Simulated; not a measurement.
# Cost against accuracy in the optics of Cs2CdCl4, part 2 of 2

Settings are changed, step by step, from a base run on Cs2CdCl4.

DFT, PBEsol, plane-wave PAW, default files, scalar-relativistic, independent-particle optical response without local fields.

So far. Step 5 (Scissors of 1.2 eV): ε∞ goes from 3.27 to 3.00, the least direct gap goes from 3.85 to 5.05 eV, the onset goes from 3.85 to 5.05 eV and the main peak goes from 8.27 to 9.47 eV, at about the same cost.

### Step 6. Scissors of 1.6 eV (continued)

The Im ε, E ∥ x or y has structure finer than the step of the table below, so its rows give means over 0.5 eV, whole bins alone (the curve runs from 0 to 14 eV). Peaks (eV: height): base run 6.20: 3.13, 8.25: 4.70, 12.20: 3.58; scissors of 1.6 eV 7.80: 3.13, 9.85: 4.70, 13.80: 3.58.

The runs together, line E ∥ x or y. Im ε, E ∥ x or y against photon energy; means over each step:

```csv
photon energy (eV),base run,scissors of 1.6 eV
3.0,0,0
3.5,0.00113,0
4.0,0.516,0
4.5,1.31,0
5.0,1.25,2.2e-5
5.5,1.23,0.317
6.0,2.34,1.24
6.5,2.46,1.29
7.0,2.32,1.15
7.5,3.20,2.04
8.0,3.58,2.64
8.5,3.70,2.24
9.0,3.02,3.03
9.5,2.58,3.37
10.0,1.90,3.99
10.5,1.89,3.00
11.0,2.25,2.80
11.5,2.55,1.95
12.0,3.42,1.87
12.5,2.74,2.17
13.0,2.47,2.43
13.5,3.64,3.28
```

ε∞ goes from 3.27 to 2.93, the least direct gap goes from 3.85 to 5.45 eV, the onset goes from 3.85 to 5.45 eV and the main peak goes from 8.27 to 9.87 eV, at about the same cost.

### Step 7. Scissors of 2 eV

input.yaml reads:

```yaml
crystal:
  lattice:
    - [-2.63, 2.63, 8.44]
    - [2.63, -2.63, 8.44]
    - [2.63, 2.63, -8.44]
  atoms:
    - { symbol: Cs, position: [0.643, 0.643, 0.0] }
    - { symbol: Cs, position: [0.357, 0.357, 0.0] }
    - { symbol: Cd, position: [0.0, 0.0, 0.0] }
    - { symbol: Cl, position: [0.0, 0.5, 0.5] }
    - { symbol: Cl, position: [0.5, 0.0, 0.5] }
    - { symbol: Cl, position: [0.851, 0.851, 0.0] }
    - { symbol: Cl, position: [0.149, 0.149, 0.0] }
kpoints:
  mp_grid: { grid: [7, 7, 7] }
scf:
  occupations: { method: fixed }
hamiltonian:
  xc: pbesol
  pseudopotentials: { kind: paw }
output:
  optics:
    e_range: [0, 14]
    de: 0.05
    sigma: 0.1
    scissors: 2.0
    nscf_kmesh: { grid: [6, 6, 6] }
    bands: { spectra_wanted_up_to: 14 }
```

Run with:

```sh
dft run input.yaml --threads 4 --pin off --max-ram 8192MiB --backend cpu --events-out ev --progress --plain --runs-dir out
```

Numbers of over 12 decimals in the logs are rounded to 6 here.

Log:

```text
[...]
Crystal: 7 atoms, lattice volume = 233.515 Å³
Basis set: ecut = 420 eV, 4589 PW (Γ), FFT grids on a1+a3, a2+a3, a3
Bands: 40, of which v1, the nominal top of the filled ones, is band 33 counted from 1 (32 counted from 0)
[...]
k-points: 40 of 343
[...]
SCF 1 converged in 10 iterations: F = -23610.415664 eV  dr2 = 5.23e-12
[...]
SCF converged after 10 iterations
Free energy (F): -23610.415664 eV
[...]
Fermi energy:    2.692251 eV
[...]
(head of the table of spectra)
# eps_inf(xx yy zz) = 2.853854 2.853854 2.871246
# eps_inf_bands = all
# eps_inf_summed_bands(xx yy zz) = 2.778200 2.778200 2.794128
# eps_inf_completed(xx yy zz) = 2.853854 2.853854 2.871246
# k_sum = mesh_cells
# eps2_relative_error = 0.0050
# eps_inf_relative_error = 0.0044
# f_sum_n_eff(xx yy zz) = 41.537868 41.537868 41.453869 of n_electrons = 66.000000
# f_sum_n_eff_momentum_only(xx yy zz) = 45.631628 45.631628 45.556584
# n_bands = 85
# n_bands_set_by = photon_energy
# valid_up_to_ev = 19.237803
# evaluated_top_ev = 121.050000
# all_electron_strengths = true
# band_completion = completed
# lanczos_steps = 8
# wanted_up_to_ev = 14.000000
# change_inside_cells = 0.0002 (estimated)
```

Run time: 2.2 min. Hardware: 4 threads of Intel Xeon at 2.50GHz (Skylake/Cascade Lake), shared host; peak memory 2.2 GiB.

Read-outs, printed or worked out from the files:

```
electronic dielectric constant ε∞, mean over x, y and z (by symmetry where fewer were run) : 2.860
absorption onset, first axis (α over 10⁴ cm⁻¹, or the direct gap if that lies higher)      : 5.853 eV
main peak of Im epsilon, first axis                                                        : 10.27 eV
least direct gap on the mesh                                                               : 5.853 eV
bands summed                                                                               : 85
spectra valid up to                                                                        : 19.24 eV
program's estimate of the k-sum error in Im epsilon                                        : 0.5 %
electrons in the f-sum                                                                     : 41.54
```

The Im ε, E ∥ x or y has structure finer than the step of the table below, so its rows give means over 0.5 eV, whole bins alone (the curve runs from 0 to 14 eV). Peaks (eV: height): base run 6.20: 3.13, 8.25: 4.70, 12.20: 3.58; scissors of 2 eV 8.20: 3.13, 10.25: 4.70.

The runs together, line E ∥ x or y. The Im ε, E ∥ x or y by photon energy; means over each step:

```csv
photon energy (eV),base run,scissors of 2 eV
3.0,0,0
3.5,0.00113,0
4.0,0.516,0
4.5,1.31,0
5.0,1.25,0
5.5,1.23,0.00113
6.0,2.34,0.516
6.5,2.46,1.31
7.0,2.32,1.25
7.5,3.20,1.23
8.0,3.58,2.34
8.5,3.70,2.46
9.0,3.02,2.32
9.5,2.58,3.20
10.0,1.90,3.58
10.5,1.89,3.70
11.0,2.25,3.02
11.5,2.55,2.58
12.0,3.42,1.90
12.5,2.74,1.89
13.0,2.47,2.25
13.5,3.64,2.55
```

ε∞ goes from 3.27 to 2.86, the least direct gap goes from 3.85 to 5.85 eV, the onset goes from 3.85 to 5.85 eV and the main peak goes from 8.27 to 10.3 eV, at about the same cost.

### Step 8. The ladder

Times are for 4 threads of Intel Xeon at 2.50GHz (Skylake/Cascade Lake), shared host. The runs compared:

```csv
no.,run,"absorption onset, first axis (α over 10⁴ cm⁻¹, or the direct gap if that lies higher) (eV)","electronic dielectric constant ε∞, mean over x, y and z (by symmetry where fewer were run)","main peak of Im epsilon, first axis (eV)",time,memory (GiB)
1,spectrum,3.853,3.273,8.266,2.7 min,2.4
2,scissors of 0.4 eV,4.253,3.174,8.666,2.5 min,2.4
3,scissors of 0.8 eV,4.653,3.085,9.066,2.5 min,2.4
4,scissors of 1.2 eV,5.053,3.003,9.466,2.3 min,2.2
5,scissors of 1.6 eV,5.453,2.928,9.866,2.2 min,2.2
6,scissors of 2 eV,5.853,2.860,10.27,2.2 min,2.2
```

### Step 9. Summary of results

| Quantity | Value |
| --- | --- |
| electronic dielectric constant ε∞, mean over x, y and z (by symmetry where fewer were run) (independent particles) | 3.27 |
| absorption onset, first axis (α over 10⁴ cm⁻¹, or the direct gap if that lies higher) | 3.85 eV |
| main peak of Im epsilon, first axis | 8.27 eV |

In words: ε∞ moves most in “scissors of 2 eV” (-13 %), “scissors of 1.6 eV” (-11 %) and “scissors of 1.2 eV” (-8 %). Absorption passes 10⁴ cm⁻¹ from the direct gap on, 3.85 eV, in the ultraviolet, so the visible is passed. Across the runs of step 8 the absorption onset, first axis (α over 10⁴ cm⁻¹, or the direct gap if that lies higher) runs from 3.85 eV (spectrum) to 5.85 eV (scissors of 2 eV). Excitons and phonon-assisted transitions are missing, and so are local fields; PBEsol gaps are as a rule too small, which pulls the onset down and ε∞ up. In the base run ε includes the program's bounded estimate of what the bands above those summed add. Spin-orbit coupling is left out although heavy atoms are present.

[Logs are printed without paths, hosts, clocks, repeated set-up lines and the standing remarks that a program may print on its own settings, such as how far it seeks lower states.]

[Hosts, paths, dates, database ids (printed as entryN), source tags and the programs' standing remarks are cut or masked in the printed files.]
